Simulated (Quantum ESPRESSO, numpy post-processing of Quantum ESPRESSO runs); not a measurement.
# Pisarenko plot of p-type rutile SnO₂ at 300 K: slope, density-of-states mass and two heavier dopings

Tin dioxide in the rutile structure is readily made n-type. A p-type counterpart is wanted for transparent junctions and is hard to obtain. The Seebeck coefficient shows the sign of the carriers and, once the density-of-states mass is known, gives their density. Here four computed values fix the slope of |S| against ln n and the mass, and two heavier dopings are then predicted. The first attempt at a prediction contains an error, which is left in place until a check exposes it and is then corrected.

## From the Boltzmann equation to a straight line

Let ε be the hole energy measured from the band edge into the band, ζ the chemical potential on the same scale, and f the Fermi function. For a constant relaxation time τ, the linearised Boltzmann equation gives the current along a temperature gradient as

$$j=e\tau\int g\,v^2\left(-\frac{\partial f}{\partial\varepsilon}\right)\left[e\mathcal E-\frac{\varepsilon-\zeta}{T}\nabla T\right]d\varepsilon ,$$

where g is the density of states, $v^2$ the mean square velocity along the gradient at energy ε, and $\mathcal E$ the field including the gradient of ζ. Setting j = 0 gives $|S|=\mathcal E/\nabla T$, and τ cancels.

The second approximation is a parabolic band, for which $g\propto\varepsilon^{1/2}$ and $v^2\propto\varepsilon$. With $t=\varepsilon/k_BT$ and $\eta=\zeta/k_BT$,

$$|S|=\frac{k_B}{e}\left[\frac{\int t^{5/2}(-f')\,dt}{\int t^{3/2}(-f')\,dt}-\eta\right].$$

Integration by parts gives $\int t^p(-f')\,dt=pF_{p-1}$, where $F_j(\eta)=\int_0^\infty t^j\,dt/(e^{t-\eta}+1)$. Hence

$$|S|=\frac{k_B}{e}\left[\frac53\frac{F_{3/2}(\eta)}{F_{1/2}(\eta)}-\eta\right].$$

The density follows from $g=4\pi(2m_d/h^2)^{3/2}\varepsilon^{1/2}$, spin included:

$$n=N\frac{2}{\sqrt\pi}F_{1/2}(\eta),\qquad N=2\left(\frac{2\pi m_dk_BT}{h^2}\right)^{3/2}.$$

For a dilute gas, expand in $z=e^\eta$:

$$F_j=\Gamma(j+1)\left[z-\frac{z^2}{2^{j+1}}+\dots\right].$$

The first term alone gives $\eta=\ln(n/N)$ and $F_{3/2}/F_{1/2}=3/2$, so

$$|S|=\frac{k_B}{e}\left[\frac52-\ln\frac nN\right].$$

With the second term and $x=n/N$, the density relation $x=z-z^2/\sqrt8$ inverts to $\eta=\ln x+x/\sqrt8$. The first term in the bracket becomes

$$\frac52\,\frac{1-x/2^{5/2}}{1-x/2^{3/2}}\simeq\frac52\left(1+\frac{x}{2^{5/2}}\right).$$

Therefore

$$|S|=\frac{k_B}{e}\left[\frac52-\ln x+cx\right],\qquad c=\frac{5}{2^{7/2}}-\frac1{\sqrt8}=\frac1{2^{7/2}}=0.0884 .$$

## Fitting the four dopings

| quantity | symbol | value | unit | origin |
| --- | --- | --- | --- | --- |
| temperature | $T$ | 300 | K | setting of the series |
| first withheld doping | $n_1^*$ | 1.0×10²⁰ | cm⁻³ | setting of the series |
| second withheld doping | $n_2^*$ | 3.0×10²⁰ | cm⁻³ | setting of the series |
| ∣S∣ at the lightest fitted doping, 1×10¹⁸ cm⁻³ | $∣S_0∣$ | 547.2 | µV/K | computed [1] |

[1] Computed: Quantum ESPRESSO runs, post-processed, DFT PBE, scalar-relativistic, plane waves, PseudoDojo norm-conserving pseudopotentials.

Constants: $k_B$ = 8.6173×10⁻⁵ eV/K; $m_0$ = 9.1094×10⁻³¹ kg; $h$ = 6.6261×10⁻³⁴ J s; $k_B$ = 1.3806×10⁻²³ J/K.

The Seebeck values are computed with the PBE functional, rigid bands and a constant relaxation time, and are averaged over the diagonal of the tensor. Starting structures of one or more of the runs came from the Crystallography Open Database.

Fitted rows, X = ln(n/10¹⁸ cm⁻³); u = X less its mean, w = |S| less its mean; the sums of the last two columns are S_xx and S_xy (computed: Quantum ESPRESSO runs, post-processed, DFT PBE, scalar-relativistic, plane waves, PseudoDojo norm-conserving pseudopotentials):

| n (cm⁻³) | X | ∣S∣ (µV/K) | u | w | u² | u·w |
| --- | --- | --- | --- | --- | --- | --- |
| 1×10¹⁸ | 0.000 | 547.2 | −1.7007 | 144.63 | 2.8924 | −245.97 |
| 3×10¹⁸ | 1.099 | 452.9 | −0.6017 | 50.33 | 0.3620 | −30.28 |
| 1×10¹⁹ | 2.303 | 350.5 | 0.6023 | −52.07 | 0.3628 | −31.36 |
| 3×10¹⁹ | 3.401 | 259.7 | 1.7003 | −142.87 | 2.8910 | −242.92 |
| sum | 6.803 | 1610.3 |  |  | 6.5082 | −550.53 |
| mean | 1.7007 | 402.57 |  |  |  |  |

With $X=\ln(n/10^{18}\ \mathrm{cm^{-3}})$, least squares gives the slope

$$b=\frac{S_{xy}}{S_{xx}}=\frac{-550.53}{6.5082}=-84.59\ \mathrm{\mu V/K}$$

and the intercept

$$a=\bar Y-b\bar X=402.57+84.59\times1.7007=546.43\ \mathrm{\mu V/K}.$$

Residuals of the line, |S| less (intercept + slope × X) (arithmetic):

| X | ∣S∣ | line | residual |
| --- | --- | --- | --- |
| 0.000 | 547.2 | 546.43 | 0.77 |
| 1.099 | 452.9 | 453.47 | −0.57 |
| 2.303 | 350.5 | 351.62 | −1.12 |
| 3.401 | 259.7 | 258.74 | 0.96 |

The squared residuals, summed and divided by 4 − 2 = 2, have the root s = 1.2 µV/K. The residuals are positive at both ends and negative between, so they show a curvature, of the sign that cx produces.

## The mass

The Boltzmann constant in eV/K is numerically $k_B/e$ in V/K, so

$$\frac{k_B}{e}=8.6173\times10^{-5}\times10^6=86.17\ \mathrm{\mu V/K}.$$

The limiting law holds best at the lightest fitted doping, so that computed value is used in place of the fitted intercept:

$$N=10^{18}\exp\left(\frac{547.2}{86.17}-2.5\right)=4.70\times10^{19}\ \mathrm{cm^{-3}}.$$

In SI units this is $4.70\times10^{25}\ \mathrm{m^{-3}}$, and $2\pi k_BT=2.602\times10^{-20}$ J. Inverting the formula for N,

$$m_d=\frac{h^2}{2\pi k_BT}\left(\frac N2\right)^{2/3}
=\frac{(6.6261\times10^{-34})^2}{2.602\times10^{-20}}\left(\frac{4.70\times10^{25}}2\right)^{2/3}=1.52\,m_0 .$$

This mass counts all valleys together. The same recipe applied to each row gives:

Mass that the same recipe gives from each fitted row (a rise at the heaviest rows holds the degeneracy that the recipe omits) (arithmetic):

| n (cm⁻³) | m_d (m₀) |
| --- | --- |
| 1×10¹⁸ | 1.52 |
| 3×10¹⁸ | 1.52 |
| 1×10¹⁹ | 1.54 |
| 3×10¹⁹ | 1.59 |

The rise is mostly the omitted degeneracy. At the heaviest row cx is about 0.06, which the recipe misreads as an increase of about 4 per cent in mass.

## First prediction, and an alarm

The first withheld doping, $n_1^*=10^{20}\ \mathrm{cm^{-3}}$, lies two decades above the origin of the plot. The line then gives

$$|S_1|_{\rm line}=546.43-84.59\log_{10}\frac{10^{20}}{10^{18}}=377.2\ \mathrm{\mu V/K}.$$

This cannot be right. The line falls with doping, yet the value exceeds the 259.7 µV/K already reached at $3\times10^{19}\ \mathrm{cm^{-3}}$. Between $10^{18}$ and $10^{19}\ \mathrm{cm^{-3}}$ the computed |S| drops by nearly 200 µV/K, whereas the prediction allowed only 84.59 µV/K per decade.

The fault is the logarithm. The slope was fitted against the natural logarithm, and a decade is 2.303 units of ln n. The fit and the mass used natural logarithms throughout and stand. The corrected step is

$$|S_1|_{\rm line}=546.43-84.59\ln\frac{10^{20}}{10^{18}}=156.9\ \mathrm{\mu V/K}.$$

## The remaining predictions

With the degeneracy term, $n_1^*/N=2.128$ and

$$|S_1|_{\rm corr}=86.17\,(2.5-0.7550+0.1881)=166.6\ \mathrm{\mu V/K}.$$

For the second withheld doping,

$$x_2=\frac{3.0\times10^{20}}{4.70\times10^{19}}=6.38,$$

$$|S_2|_{\rm line}=546.43-84.59\ln\frac{3.0\times10^{20}}{10^{18}}=63.9\ \mathrm{\mu V/K},$$

$$|S_2|_{\rm corr}=86.17\,(2.5-\ln6.38+0.0884\times6.38)=104\ \mathrm{\mu V/K}.$$

An expansion in x is doubtful at 6.38, so the full integrals are needed as a check. Solving $(2/\sqrt\pi)F_{1/2}(\eta_2)=x_2$ by root search, with the integral evaluated by quadrature, gives $\eta_2=3.94$.

Fermi integrals at that η (arithmetic):

| j | F_j(η) |
| --- | --- |
| 1/2 | 5.655 |
| 3/2 | 17.11 |

$$|S_2|_{\rm par}=86.17\left(\frac53\times\frac{17.11}{5.655}-3.94\right)=95.0\ \mathrm{\mu V/K}.$$

| step | symbol | value | unit |
| --- | --- | --- | --- |
| slope | $b$ | −84.59 | µV/K |
| intercept, ∣S∣ at 10¹⁸ cm⁻³ on the line | $a$ | 546.43 | µV/K |
| scatter about the line | $s$ | 1.2 | µV/K |
| k_B/e | $k_B/e$ | 86.17 | µV/K |
| effective density of states from that row, where the limit law holds best | $N$ | 4.70×10¹⁹ | cm⁻³ |
| density-of-states mass, all valleys together | $m_d$ | 1.52 | m₀ |
| predicted ∣S∣ at the first withheld doping, fitted line | $∣S_1∣_{\rm line}$ | 156.9 | µV/K |
| the same with the degeneracy term | $∣S_1∣_{\rm corr}$ | 166.6 | µV/K |
| n/N at the second withheld doping | $x_2$ | 6.38 | – |
| predicted ∣S∣ there, fitted line | $∣S_2∣_{\rm line}$ | 63.9 | µV/K |
| the same with the degeneracy term | $∣S_2∣_{\rm corr}$ | 104 | µV/K |
| reduced Fermi level of a parabolic band there | $\eta_2$ | 3.94 | – |
| ∣S∣ of a parabolic band with the full integrals | $∣S_2∣_{\rm par}$ | 95.0 | µV/K |

## What the comparison shows

| quantity | this estimate | held against | unit | estimate less reference |
| --- | --- | --- | --- | --- |
| ∣S∣ at 1×10²⁰ cm⁻³, fitted line | 156.9 | 168.1 (a) | µV/K | −11 (−6.7 %) |
| the same, with the degeneracy term | 166.6 | 168.1 (a) | µV/K | −1.5 (−0.9 %) |
| ∣S∣ at 3×10²⁰ cm⁻³, fitted line | 63.9 | 101 (a) | µV/K | −37.1 (−37 %) |
| the same, with the degeneracy term | 104 | 101 (a) | µV/K | +3.0 (+3.0 %) |
| the same, parabolic band with the full integrals | 95.0 | 101 (a) | µV/K | −6.0 (−5.9 %) |
| size of the slope: k_B/e against the fitted one | 86.17 | 84.59 (b) | µV/K | +1.6 (+1.9 %) |
| density-of-states mass, against the value from the integrated density of states at 300 K | 1.52 | 1.53 (c) | m₀ | −0.010 (−0.7 %) |

(a) Full calculation of the withheld doping, by Quantum ESPRESSO runs, post-processed, DFT PBE, scalar-relativistic, plane waves, PseudoDojo norm-conserving pseudopotentials.

(b) The fit above.

(c) Full calculation, as in [1].

The references are PBE calculations from the same series as the fitted points. They test the parabolic model and its extrapolation, not the Seebeck coefficient of a real sample.

The fitted slope is 1.6 µV/K smaller in size than $k_B/e$. Degeneracy explains most of this: cx adds about 5 µV/K at the heaviest fitted row and almost nothing at the lightest, which flattens the line by somewhat over 1 µV/K per unit of ln n. The limiting slope itself says nothing particular about SnO₂, since it follows from dilute carriers in rigid bands.

The mass does test the band shape. It agrees with the value from state counting to about 1 per cent, so the constant 5/2 describes the valence-band top well at 300 K.

At $10^{20}\ \mathrm{cm^{-3}}$ the straight line is 11 µV/K low, and the degeneracy term removes most of the miss. At $3\times10^{20}\ \mathrm{cm^{-3}}$ the line fails, and the close result of the corrected formula rests on cancelling errors. Cutting off the expansion raises |S| by about 9 µV/K above the full parabolic value, which itself lies 6.0 µV/K below the reference. The sign of that second difference argues for extra states deeper in the band, from non-parabolicity or from further valleys or bands. They let the same number of holes fit at a smaller η.

Further members of the series, neither fitted nor withheld (lighter or heavier dopings) (computed: Quantum ESPRESSO runs, post-processed, DFT PBE, scalar-relativistic, plane waves, PseudoDojo norm-conserving pseudopotentials):

| n (cm⁻³) | ∣S∣ (µV/K) |
| --- | --- |
| 1×10¹⁷ | 745.4 |
| 1×10²¹ | 53.2 |

The heaviest row shows where both short formulas end. The line crosses zero near $6\times10^{20}\ \mathrm{cm^{-3}}$, although |S| of a parabolic band stays positive. The corrected formula has its minimum at $x=1/c$, near $5\times10^{20}\ \mathrm{cm^{-3}}$, and then wrongly rises.

## The limiting input

The input that limits the accuracy is $|S_0|$, because N depends on it exponentially. An error of 1 µV/K changes N by about 1.2 per cent and $m_d$, which scales as $N^{2/3}$, by about 0.8 per cent.

Its largest doubt as a value for real material is the constant relaxation time. If τ varies as $\varepsilon^r$, the weight $t^{3/2}$ becomes $t^{3/2+r}$ and the constant 5/2 becomes 5/2 + r. Acoustic phonons (r = −1/2) would lower the dilute |S| by about 43 µV/K, and ionised impurities (r = 3/2) would raise it by about 130 µV/K. Reading a mass from such data with 5/2 retained would give about 0.7 or 2.7 times the true one.

The PBE band mass matters less. An error of 10 per cent in it shifts |S| at $10^{20}\ \mathrm{cm^{-3}}$ by about 10 µV/K. In a sample, n must also be the density of mobile holes. Acceptors in SnO₂ tend to be deep, so the acceptor concentration can be far larger than n.

Wall times in the study that this comes from, which may hold more runs than are used here (Quantum ESPRESSO's pw.x, PBE, SnO2, 6 atoms, cutoff 84 Ry), all on 4 MPI ranks of Arm Neoverse V2, shared host:

| run | k-mesh | dense mesh | wall time |
| --- | --- | --- | --- |
| SCF | 6×6×8 | – | 46 s |
| states at fixed density | 10×10×14 | 10×10×14 | 82 s |

Each time is that of one step. Some steps read the files of earlier runs, which need not all be listed here.

[This study's Quantum ESPRESSO runs used version 7.5.]
